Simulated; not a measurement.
# Charge state −1 of Si_F in MgF2 (P4_2/mnm)

Aim: the structure, spin and electronic states of Si_F in MgF2 (P4_2/mnm) with charge −1. The model is a cell of 72 host atoms with 1 F taken out and 1 Si put in.

Calculated with an electronic-structure code; plane-wave PAW DFT, PBEsol; relaxation and single points of a defect supercell at fixed charge in a uniform background.

### Step 1. The structure

The cell holds 72 atoms: 24 Mg, 47 F and 1 Si. Cell: a = 9.279 Å, b = 9.279 Å, c = 9.191 Å, α = 90.0°, β = 90.0°, γ = 90.0°. It derives from MgF2 (space group P4_2/mnm). Nearest the centre at fractional (0.402, 0.598, 0.500): Si28 at 0.00 Å, Mg25 at 1.99 Å, Mg62 at 2.00 Å, Mg68 at 2.00 Å, F48 at 2.58 Å, F29 at 2.82 Å, F15 at 2.82 Å, F35 at 2.82 Å. The cell carries charge −1.

The host's dielectric constants go in as inputs: (2.03, 2.03, 2.06) for the electrons alone, (5.73, 5.73, 4.84) with the ions, from a response run on this crystal (DFPT, PBEsol) at that run's own cell.

The cell's shortest repeat is 9.2 Å.

### Step 2. Relaxation, PBEsol

Each atom starts 0.05 Å or so off its site in a random direction: a symmetric start keeps its symmetry, and would miss off-centre moves and Jahn–Teller distortions. Forces are taken at one point at (¼, ¼, ¼). The cell holds 1 electron more than the neutral one, with a uniform background that keeps it neutral on the whole.

A first try with fixed occupations did not converge (100 cycles in all, 2.7 min). This run has a Fermi–Dirac width of 0.01 eV.

Contents of qm1.relax_smeared/input.yaml:

```yaml
crystal:
  lattice:
    - [9.27873723, 0.0, 0.0]
    - [0.0, 9.27873723, 0.0]
    - [0.0, 0.0, 9.19092355]
  atoms:
    - { symbol: Mg, position: [0.25, 0.25, 0.16666667] }
    - { symbol: Mg, position: [0.0, 0.0, 0.0] }
    - { symbol: F, position: [0.34826869, 0.34826869, 0.0] }
    - { symbol: F, position: [0.40173131, 0.09826869, 0.16666667] }
    - { symbol: F, position: [0.15173131, 0.15173131, 0.0] }
    - { symbol: F, position: [0.09826869, 0.40173131, 0.16666667] }
    - { symbol: Mg, position: [0.25, 0.25, 0.5] }
    - { symbol: Mg, position: [0.0, 0.0, 0.33333333] }
    - { symbol: F, position: [0.34826869, 0.34826869, 0.33333333] }
    - { symbol: F, position: [0.40173131, 0.09826869, 0.5] }
    - { symbol: F, position: [0.15173131, 0.15173131, 0.33333333] }
    - { symbol: F, position: [0.09826869, 0.40173131, 0.5] }
    - { symbol: Mg, position: [0.25, 0.25, 0.83333333] }
    - { symbol: Mg, position: [0.0, 0.0, 0.66666667] }
    - { symbol: F, position: [0.34826869, 0.34826869, 0.66666667] }
    - { symbol: F, position: [0.40173131, 0.09826869, 0.83333333] }
    - { symbol: F, position: [0.15173131, 0.15173131, 0.66666667] }
    - { symbol: F, position: [0.09826869, 0.40173131, 0.83333333] }
    - { symbol: Mg, position: [0.25, 0.75, 0.16666667] }
    - { symbol: Mg, position: [0.0, 0.5, 0.0] }
    - { symbol: F, position: [0.34826869, 0.84826869, 0.0] }
    - { symbol: F, position: [0.40173131, 0.59826869, 0.16666667] }
    - { symbol: F, position: [0.15173131, 0.65173131, 0.0] }
    - { symbol: F, position: [0.09826869, 0.90173131, 0.16666667] }
    - { symbol: Mg, position: [0.25, 0.75, 0.5] }
    - { symbol: Mg, position: [0.0, 0.5, 0.33333333] }
    - { symbol: F, position: [0.34826869, 0.84826869, 0.33333333] }
    - { symbol: Si, position: [0.40173131, 0.59826869, 0.5] }
    - { symbol: F, position: [0.15173131, 0.65173131, 0.33333333] }
    - { symbol: F, position: [0.09826869, 0.90173131, 0.5] }
    - { symbol: Mg, position: [0.25, 0.75, 0.83333333] }
    - { symbol: Mg, position: [0.0, 0.5, 0.66666667] }
    - { symbol: F, position: [0.34826869, 0.84826869, 0.66666667] }
    - { symbol: F, position: [0.40173131, 0.59826869, 0.83333333] }
    - { symbol: F, position: [0.15173131, 0.65173131, 0.66666667] }
    - { symbol: F, position: [0.09826869, 0.90173131, 0.83333333] }
    - { symbol: Mg, position: [0.75, 0.25, 0.16666667] }
    - { symbol: Mg, position: [0.5, 0.0, 0.0] }
    - { symbol: F, position: [0.84826869, 0.34826869, 0.0] }
    - { symbol: F, position: [0.90173131, 0.09826869, 0.16666667] }
    - { symbol: F, position: [0.65173131, 0.15173131, 0.0] }
    - { symbol: F, position: [0.59826869, 0.40173131, 0.16666667] }
    - { symbol: Mg, position: [0.75, 0.25, 0.5] }
    - { symbol: Mg, position: [0.5, 0.0, 0.33333333] }
    - { symbol: F, position: [0.84826869, 0.34826869, 0.33333333] }
    - { symbol: F, position: [0.90173131, 0.09826869, 0.5] }
    - { symbol: F, position: [0.65173131, 0.15173131, 0.33333333] }
    - { symbol: F, position: [0.59826869, 0.40173131, 0.5] }
    - { symbol: Mg, position: [0.75, 0.25, 0.83333333] }
    - { symbol: Mg, position: [0.5, 0.0, 0.66666667] }
    - { symbol: F, position: [0.84826869, 0.34826869, 0.66666667] }
    - { symbol: F, position: [0.90173131, 0.09826869, 0.83333333] }
    - { symbol: F, position: [0.65173131, 0.15173131, 0.66666667] }
    - { symbol: F, position: [0.59826869, 0.40173131, 0.83333333] }
    - { symbol: Mg, position: [0.75, 0.75, 0.16666667] }
    - { symbol: Mg, position: [0.5, 0.5, 0.0] }
    - { symbol: F, position: [0.84826869, 0.84826869, 0.0] }
    - { symbol: F, position: [0.90173131, 0.59826869, 0.16666667] }
    - { symbol: F, position: [0.65173131, 0.65173131, 0.0] }
    - { symbol: F, position: [0.59826869, 0.90173131, 0.16666667] }
    - { symbol: Mg, position: [0.75, 0.75, 0.5] }
    - { symbol: Mg, position: [0.5, 0.5, 0.33333333] }
    - { symbol: F, position: [0.84826869, 0.84826869, 0.33333333] }
    - { symbol: F, position: [0.90173131, 0.59826869, 0.5] }
    - { symbol: F, position: [0.65173131, 0.65173131, 0.33333333] }
    - { symbol: F, position: [0.59826869, 0.90173131, 0.5] }
    - { symbol: Mg, position: [0.75, 0.75, 0.83333333] }
    - { symbol: Mg, position: [0.5, 0.5, 0.66666667] }
    - { symbol: F, position: [0.84826869, 0.84826869, 0.66666667] }
    - { symbol: F, position: [0.90173131, 0.59826869, 0.83333333] }
    - { symbol: F, position: [0.65173131, 0.65173131, 0.66666667] }
    - { symbol: F, position: [0.59826869, 0.90173131, 0.83333333] }
  host:
    repeats: [2, 2, 3]
    atoms:
      - { symbol: Mg, position: [0.5, 0.5, 0.5] }
      - { symbol: Mg, position: [0.0, 0.0, 0.0] }
      - { symbol: F, position: [0.69653738, 0.69653738, 0.0] }
      - { symbol: F, position: [0.80346262, 0.19653738, 0.5] }
      - { symbol: F, position: [0.30346262, 0.30346262, 0.0] }
      - { symbol: F, position: [0.19653738, 0.80346262, 0.5] }
total_charge: -1
basis:
  ecutwfc: 420
  xc_grid: 2
hamiltonian:
  xc: pbesol
  pseudopotentials: { kind: paw, paw: { folder: soft_1 }, xc_functional: pbe }
kpoints:
  mp_grid: { grid: [1, 1, 1], shift: [0.25, 0.25, 0.25] }
scf:
  occupations: { method: fermi_dirac, width: 0.01 }
  max_iter: 100
output:
  forces: true
  charged_corrections:
    epsilon: [2.03, 2.03, 2.06]
    static_epsilon: [5.73, 5.73, 4.84]
    defect_position: [0.401731, 0.598269, 0.5]
relax:
  f_tol: 0.02
  max_steps: 80
  random_displacement: { amplitude: 0.05, seed: 7575 }
checkpoint:
  write: "../qm1.relax_smeared.run"
  compress: false
  write_wavefunctions: true
  write_every: 100000
```

The run is started by

```console
dft run input.yaml --threads 4 --pin off --max-ram 15073MiB --backend cpu --events-out ev --progress --plain --runs-dir out
```

Numbers of over 12 decimals in the logs are rounded to 6 here.

Output:

```text
[... repeated set-up lines and file paths are left out, and long positions are rounded to six places ...]
Engine: dft, x86_64-unknown-linux-gnu
Pseudopotentials: kind: paw
Pseudopotential: Mg, paw, valence charge 10, recommended cutoff 420 eV (normal), soft_1/Mg.paw
Pseudopotential: F, paw, valence charge 7, recommended cutoff 420 eV (normal), soft_1/F.paw
Pseudopotential: Si, paw, valence charge 4, recommended cutoff 420 eV (normal), soft_1/Si.paw
Functional definition: PBEsol
  exchange = pbesol_x
  correlation = pbesol_c
Crystal: 72 atoms, lattice volume = 791.292 Å³
Basis set: ecut = 420 eV, 15483 PW (Γ), exchange–correlation on 128×128×128 points (8 copies of the dense FFT grid, shifted against one another)
Bands: 359, of which v1, the nominal top of the filled ones, is band 287 counted from 1 (286 counted from 0)
Symmetry: 1 space group operations
k-points: 1
Non-local potential: Mg, projectors of the file, l = 0: 3, l = 1: 2, l = 2: 1
Non-local potential: F, projectors of the file, l = 0: 2, l = 1: 2, l = 2: 1
Non-local potential: Si, projectors of the file, l = 0: 2, l = 1: 2, l = 2: 1
PAW form: soft (Blöchl's): semilocal exchange-correlation on the pseudo side does not see the compensation charge
PAW frozen core: Mg, regenerated for the run's functional, and the local potential with it (the file was generated under x = pbe(κ = 0.804, μ = 0.219515), c = pbe(β = 0.066725))
PAW frozen core: F, regenerated for the run's functional, and the local potential with it (the file was generated under x = pbe(κ = 0.804, μ = 0.219515), c = pbe(β = 0.066725))
PAW frozen core: Si, regenerated for the run's functional, and the local potential with it (the file was generated under x = pbe(κ = 0.804, μ = 0.219515), c = pbe(β = 0.066725))
PAW one-centre angular grid: Mg, 110 points (default); XC on 64 Gauss nodes
PAW one-centre angular grid: F, 110 points (default); XC on 64 Gauss nodes
PAW one-centre angular grid: Si, 110 points (default); XC on 64 Gauss nodes
Initial density: superposition of atomic densities (chi_scale 0.1, normalization cell, long waves kept (reshape's long-wave potential 0.66 eV rms))
Initial wavefunctions: pseudopotential atomic-orbital guess
Functional: x = pbesol(κ = 0.804, μ = 0.123457), c = pbesol(β = 0.046)
SCF iter   1: F=—  HF=-84270.825447 eV  |F-HF|=—  |Δ(HF+E_count)|=         —  Δρ=1.33e-1  dr2=1.70e2  ethr=3.10e-3  ⟨swp⟩=7.0  Hψ=1532  notcnv=0  defer=23
preconditioner: auto → Resta (q_TF=auto, 2.586 Å⁻¹)  ε∞=3.1  [insulator: Δε(μ)=0.176 eV  Ē_g=17.692 eV  σ=0.010 eV  W_gap=1.00  n_scr=250 (ndim 8)  ℏωp=25.8 eV  f_vac=0.002  D(μ)=0.06/eV (n_scr^D=0)  ε∞_Penn≈3.1]
SCF iter   2: F=—  HF=-84237.028186 eV  |F-HF|=—  |Δ(HF+E_count)|=    3.38e1  Δρ=5.04e-2  dr2=2.57e1  ethr=3.10e-3  ⟨swp⟩=3.0  Hψ=709  notcnv=0  defer=67
SCF iter   3: F=—  HF=-84230.300042 eV  |F-HF|=—  |Δ(HF+E_count)|=    6.73e0  Δρ=1.75e-2  dr2=5.23e0  ethr=3.10e-3  ⟨swp⟩=3.0  Hψ=631  notcnv=0  defer=67
SCF iter   4: F=—  HF=-84228.835613 eV  |F-HF|=—  |Δ(HF+E_count)|=    1.46e0  Δρ=1.98e-2  dr2=4.17e0  ethr=9.12e-4  ⟨swp⟩=3.0  Hψ=565  notcnv=0  defer=67
SCF iter   5: F=—  HF=-84228.897043 eV  |F-HF|=—  |Δ(HF+E_count)|=   6.14e-2  Δρ=8.34e-3  dr2=1.07e0  ethr=7.26e-4  ⟨swp⟩=2.0  Hψ=420  notcnv=0  defer=67
SCF iter   6: F=—  HF=-84228.723530 eV  |F-HF|=—  |Δ(HF+E_count)|=   1.74e-1  Δρ=6.78e-3  dr2=5.99e-1  ethr=1.86e-4  ⟨swp⟩=3.0  Hψ=304  notcnv=0  defer=67
SCF iter   7: F=—  HF=-84228.624972 eV  |F-HF|=—  |Δ(HF+E_count)|=   9.86e-2  Δρ=5.50e-3  dr2=3.56e-1  ethr=1.04e-4  ⟨swp⟩=2.0  Hψ=418  notcnv=0  defer=67
SCF iter   8: F=—  HF=-84228.574224 eV  |F-HF|=—  |Δ(HF+E_count)|=   5.07e-2  Δρ=4.22e-3  dr2=2.02e-1  ethr=6.21e-5  ⟨swp⟩=3.0  Hψ=303  notcnv=0  defer=67
SCF iter   9: F=—  HF=-84228.539424 eV  |F-HF|=—  |Δ(HF+E_count)|=   3.48e-2  Δρ=2.75e-3  dr2=8.75e-2  ethr=3.52e-5  ⟨swp⟩=2.0  Hψ=420  notcnv=0  defer=67
SCF iter  10: F=—  HF=-84228.529216 eV  |F-HF|=—  |Δ(HF+E_count)|=   1.02e-2  Δρ=2.02e-3  dr2=4.95e-2  ethr=1.52e-5  ⟨swp⟩=2.0  Hψ=295  notcnv=0  defer=67
SCF iter  11: F=—  HF=-84228.560759 eV  |F-HF|=—  |Δ(HF+E_count)|=   3.15e-2  Δρ=1.21e-2  dr2=1.64e0  ethr=8.62e-6  ⟨swp⟩=3.0  Hψ=438  notcnv=0  defer=67  recentre
SCF iter  12: F=—  HF=-84228.528020 eV  |F-HF|=—  |Δ(HF+E_count)|=   3.27e-2  Δρ=2.03e-3  dr2=4.81e-2  ethr=8.62e-6  ⟨swp⟩=3.0  Hψ=433  notcnv=0  defer=67
SCF iter  13: F=—  HF=-84228.526192 eV  |F-HF|=—  |Δ(HF+E_count)|=   1.83e-3  Δρ=1.71e-3  dr2=3.28e-2  ethr=8.37e-6  ⟨swp⟩=1.0  Hψ=413  notcnv=0  defer=67
SCF iter  14: F=—  HF=-84228.523546 eV  |F-HF|=—  |Δ(HF+E_count)|=   2.65e-3  Δρ=1.17e-3  dr2=1.54e-2  ethr=5.71e-6  ⟨swp⟩=2.0  Hψ=293  notcnv=0  defer=67
SCF iter  15: F=—  HF=-84228.523186 eV  |F-HF|=—  |Δ(HF+E_count)|=   3.59e-4  Δρ=9.48e-4  dr2=1.02e-2  ethr=2.69e-6  ⟨swp⟩=1.0  Hψ=292  notcnv=0  defer=67
SCF iter  16: F=—  HF=-84228.522451 eV  |F-HF|=—  |Δ(HF+E_count)|=   7.36e-4  Δρ=3.17e-4  dr2=1.17e-3  ethr=1.77e-6  ⟨swp⟩=2.0  Hψ=295  notcnv=0  defer=67
SCF iter  17: F=—  HF=-84228.524251 eV  |F-HF|=—  |Δ(HF+E_count)|=   1.80e-3  Δρ=5.22e-5  dr2=2.60e-5  ethr=2.04e-7  ⟨swp⟩=2.0  Hψ=295  notcnv=0  defer=67
SCF iter  18: F=—  HF=-84228.524255 eV  |F-HF|=—  |Δ(HF+E_count)|=   4.31e-6  Δρ=9.11e-5  dr2=9.02e-5  ethr=1.74e-9  ⟨swp⟩=4.0  Hψ=920  notcnv=0
SCF iter  19: F=—  HF=-84228.524251 eV  |F-HF|=—  |Δ(HF+E_count)|=   4.16e-6  Δρ=3.75e-5  dr2=1.60e-5  ethr=4.52e-9  ⟨swp⟩=2.0  Hψ=295  notcnv=0  defer=67
SCF iter  20: F=-84228.524249 eV  HF=-84228.524251 eV  |F-HF|=1.97e-6  |Δ(HF+E_count)|=   7.13e-7  Δρ=1.72e-5  dr2=3.41e-6  ethr=1.74e-9  ⟨swp⟩=3.0  Hψ=777  notcnv=0
SCF 1 converged in 20 iterations: F = -84228.524249 eV  dr2 = 3.41e-6
  greatest PAW one-centre occupation: 1.001 electrons in one spin orbital (limit 2), on the Mg atom at site 67 (counted from 0), in its partial waves of l = 1
relax step   1: F+E_penalty+E_count = -84228.52424858 eV  Δ(F+E_penalty+E_count) = +0.000e0 eV  max|allowed force component| = 6.379e0 eV/Å  Δτ_max = 0.0000 Å  (20 SCF iters, dr2 threshold 1.00e-5 eV, accepted)
[... the SCF cycles and remarks between the steps are left out from here to the last step ...]
relax step   2: F+E_penalty+E_count = -84232.31368047 eV  Δ(F+E_penalty+E_count) = -3.789e0 eV  max|allowed force component| = 2.038e0 eV/Å  Δτ_max = 0.1966 Å  (10 SCF iters, dr2 threshold 1.00e-4 eV, accepted)
relax step   3: F+E_penalty+E_count = -84234.09197575 eV  Δ(F+E_penalty+E_count) = -1.778e0 eV  max|allowed force component| = 4.799e-1 eV/Å  Δτ_max = 0.1940 Å  (7 SCF iters, dr2 threshold 1.00e-4 eV, accepted)
relax step   4: F+E_penalty+E_count = -84234.34754499 eV  Δ(F+E_penalty+E_count) = -2.556e-1 eV  max|allowed force component| = 3.291e-1 eV/Å  Δτ_max = 0.2000 Å  (7 SCF iters, dr2 threshold 1.44e-5 eV, accepted)
relax step   5: F+E_penalty+E_count = -84234.37045291 eV  Δ(F+E_penalty+E_count) = -2.291e-2 eV  max|allowed force component| = 5.619e-1 eV/Å  Δτ_max = 0.1256 Å  (7 SCF iters, dr2 threshold 6.77e-6 eV, accepted)
relax step   6: F+E_penalty+E_count = -84234.40533673 eV  Δ(F+E_penalty+E_count) = -3.488e-2 eV  max|allowed force component| = 6.633e-2 eV/Å  Δτ_max = 0.0683 Å  (5 SCF iters, dr2 threshold 1.00e-4 eV, accepted)
SCF iter   1: F=—  HF=-84234.407127 eV  |F-HF|=—  |Δ(HF+E_count)|=         —  Δρ=7.58e-4  dr2=5.16e-3  ethr=7.47e-6  ⟨swp⟩=5.0  Hψ=858  notcnv=0  defer=67
SCF iter   2: F=—  HF=-84234.406042 eV  |F-HF|=—  |Δ(HF+E_count)|=   1.09e-3  Δρ=3.39e-4  dr2=6.21e-4  ethr=8.99e-7  ⟨swp⟩=2.0  Hψ=417  notcnv=0  defer=67
SCF iter   3: F=—  HF=-84234.405981 eV  |F-HF|=—  |Δ(HF+E_count)|=   6.13e-5  Δρ=1.55e-4  dr2=1.79e-4  ethr=1.08e-7  ⟨swp⟩=2.0  Hψ=555  notcnv=0  defer=67
SCF iter   4: F=—  HF=-84234.405964 eV  |F-HF|=—  |Δ(HF+E_count)|=   1.71e-5  Δρ=5.54e-5  dr2=1.68e-5  ethr=3.11e-8  ⟨swp⟩=2.0  Hψ=295  notcnv=0  defer=67
SCF iter   5: F=—  HF=-84234.407290 eV  |F-HF|=—  |Δ(HF+E_count)|=   1.33e-3  Δρ=1.59e-5  dr2=1.35e-6  ethr=2.93e-9  ⟨swp⟩=2.0  Hψ=555  notcnv=0  defer=67
SCF iter   6: F=—  HF=-84234.407290 eV  |F-HF|=—  |Δ(HF+E_count)|=   7.02e-8  Δρ=5.14e-6  dr2=1.57e-7  ethr=2.34e-10  ⟨swp⟩=2.0  Hψ=555  notcnv=0  defer=67
SCF iter   7: F=-84234.407290 eV  HF=-84234.407290 eV  |F-HF|=3.06e-9  |Δ(HF+E_count)|=   4.26e-8  Δρ=1.20e-6  dr2=9.85e-9  ethr=1.74e-11  ⟨swp⟩=4.0  Hψ=939  notcnv=0
SCF 7 converged in 7 iterations: F = -84234.407290 eV  dr2 = 9.85e-9
relax step   7: F+E_penalty+E_count = -84234.40728983 eV  Δ(F+E_penalty+E_count) = -1.953e-3 eV  max|allowed force component| = 1.665e-2 eV/Å  Δτ_max = 0.0155 Å  (7 SCF iters, accepted)
NSCF: frozen V_eff on 1 k-points
the band table was solved once a step of the walk had ended and its energy, with any forces and stress, was formed, with the checks that follow a solve (1344 applications of the Hamiltonian). They found nothing against the state; [...]
SCF converged after 7 iterations
Free energy (F): -84234.407290 eV
Harris-Foulkes:  -84234.407290 eV  (|F-HF|=3.06e-9)
Internal energy: -84234.407289 eV  (E = F + TS)
E sigma→0 (E₀):  -84234.407289 eV
Entropy (-TS):   -0.000001 eV (-0.000 meV/atom)
Fermi energy:    8.205488 eV
--- Per-component energies (eV) ---
  E_band       = -9760.106869
  E_kinetic    = 11115.846058
  E_local      = -66697.288538  (includes V_loc(G=0)·N_el)
  E_nonlocal   = 8830.612574
  E_hartree    = 23478.023112
  E_xc         = -4300.368588
  E_vxc        = -5530.611616  (∫ρ·V_xc dr)
  E_paw        = -16772.489514  (= ΣΔE_a)
  E_vpaw       = -4434.744534  (= ΣTr[D̂ρ^β])
  E_aug_tail   = 0.028977  (compensation charges beyond the density's cutoff)
  E_ewald      = -39892.210432
  E_core_change = 3.439062  (= ΣΔE_core)
  E_smearing   = -0.000001  (= −TS)
  E_closure    = 0.000000  (closes the sum)
  E_deformation_potential = -13.035997  (in the stress; not in F)
  Σ components = -84234.407290   (vs F -84234.407290, Δ=0.00e0)
--- Forces (eV/Å), atoms counted from 1 ---
  atom   1  Mg    -0.00676811    -0.01085283     0.00072698
  atom   2  Mg     0.00939739    -0.01049635     0.00418456
  [... 12 atoms left out ...]
  atom  15  F      0.00106493    -0.01106959     0.00870606
  [... 9 atoms left out ...]
  atom  25  Mg     0.00624763     0.01563160     0.01170352
  [... 2 atoms left out ...]
  atom  28  Si    -0.00329982     0.00282596    -0.00261725
  atom  29  F     -0.00552535     0.00317932    -0.00535585
  [... 3 atoms left out ...]
  atom  33  F      0.00228165    -0.01664909    -0.00622458
  [... 1 atom left out ...]
  atom  35  F     -0.00397171     0.00655382    -0.00181659
  [... 12 atoms left out ...]
  atom  48  F      0.01425895    -0.00030594     0.00102429
  [... 13 atoms left out ...]
  atom  62  Mg    -0.00848334     0.00226857     0.00192443
  [... 5 atoms left out ...]
  atom  68  Mg    -0.00477571     0.00918386    -0.00008022
  [... 2 atoms left out ...]
  atom  71  F     -0.00956456    -0.00214335    -0.00555508
  [... 1 atom left out ...]
  max |Σ_I F_I| component: 2.03e-5 eV/Å
--- Charged-cell corrections in eV (Makov–Payne, q = -1.000 e, ε = [5.730, 5.730, 4.840]) ---
  F (periodic)     = -84234.407290  (uncorrected; the corrections below are reported, never added to it)
  E_corr1          = +0.406973  (monopole, q²α_M/2ε̄L, of the cell on which ε is isotropic)
  F Makov-Payne    = -84234.000317  (F + E_corr1; no measured alignment; for a localised charge, not one spread in a band: unchecked)
  no potential alignment in this run, which stands beside a crystal: run the host's input off dft write-host-input, and read the two finished runs by dft place-levels (neither reads a slab, a wire or a sheet, whose cell leaves a vacuum)
--- Band table (eV) ---
  k-point 0: bands = ["-68.3193", "-68.3130", "-68.2608", "-68.2594", [... 351 left out ...] "17.8778", "17.8977", "17.9438", "18.0018"]
--- Relaxed structure (7 steps of the walk, 7 accepted, 0 SCFs on fresh bases) ---
  F+E_penalty+E_count = -84234.40728983 eV   max|allowed force component| = 1.665e-2 eV/Å
  atoms:
    - { symbol: Mg, position: [0.251613, 0.247125, 0.165638] }
    - { symbol: Mg, position: [0.003454, -0.002737, 0.000537] }
    [... 12 atoms left out ...]
    - { symbol: F, position: [0.359658, 0.330351, 0.672123] }
    [... 9 atoms left out ...]
    - { symbol: Mg, position: [0.208236, 0.785491, 0.499763] }
    [... 2 atoms left out ...]
    - { symbol: Si, position: [0.377454, 0.606249, 0.501854] }
    - { symbol: F, position: [0.109800, 0.681427, 0.322464] }
    [... 3 atoms left out ...]
    - { symbol: F, position: [0.323459, 0.882557, 0.674561] }
    [... 1 atom left out ...]
    - { symbol: F, position: [0.110463, 0.680037, 0.677852] }
    [... 12 atoms left out ...]
    - { symbol: F, position: [0.617002, 0.387784, 0.500687] }
    [... 13 atoms left out ...]
    - { symbol: Mg, position: [0.517053, 0.481386, 0.323634] }
    [... 5 atoms left out ...]
    - { symbol: Mg, position: [0.519703, 0.482807, 0.678400] }
    [... 2 atoms left out ...]
    - { symbol: F, position: [0.668640, 0.642335, 0.672951] }
    [... 1 atom left out ...]
```

Wall time 2.4 min (4 threads of Intel Xeon Platinum 8259CL at 2.50GHz (Skylake/Cascade Lake), shared host); peak memory 1.9 GiB.

The steps of the relaxation:

```
step  energy less that of the first step (eV)  largest force component (eV/Å)
   1                                   0.0000                          6.3791
   2                                  -3.7894                          2.0377
   3                                  -5.5677                          0.4799
   4                                  -5.8233                          0.3291
   5                                  -5.8462                          0.5619
   6                                  -5.8811                          0.0663
   7                                  -5.8830                          0.0166
```

The atoms that moved most (Å, from the sites as typed, ahead of the random displacement, the mean shift of all atoms taken out):

```
atom      dx      dy      dz  length
Mg25  -0.384   0.329  -0.008   0.506
 F29  -0.386   0.276  -0.106   0.486
 F35  -0.380   0.263   0.097   0.472
 F33  -0.227   0.318   0.066   0.396
 F27  -0.208   0.294  -0.066   0.366
 F30  -0.194   0.251  -0.001   0.317
Mg68   0.186  -0.160   0.102   0.265
Mg62   0.161  -0.173  -0.095   0.255
```

The largest force component ends at 0.0166 eV/Å, within the tolerance of 0.02 eV/Å. The energy fell by 5.88 eV, counted from the randomly displaced start.

Neighbours of Si28 at the end:

```
atom  distance (Å)
Mg25         2.287
Mg68         2.385
Mg62         2.388
 F15         3.005
 F48         3.008
 F35         3.037
 F27         3.045
  F9         3.046
 F12         3.051
 F33         3.057
 F29         3.061
```

(Continued in part 2 of 2.)

[Logs are printed without paths, hosts, clocks, repeated set-up lines and the standing remarks that a program may print on its own settings, such as how far it seeks lower states.]

[Hosts, paths, dates, database ids (printed as entryN), source tags and the programs' standing remarks are cut or masked in the printed files.]

[A defect's name tells the site on which it was built; relaxed atoms can leave that site.]

[For some hosts the program warned that the k-mesh of the response run may be too coarse for force constants and the static dielectric constant; such warnings are not shown here.]
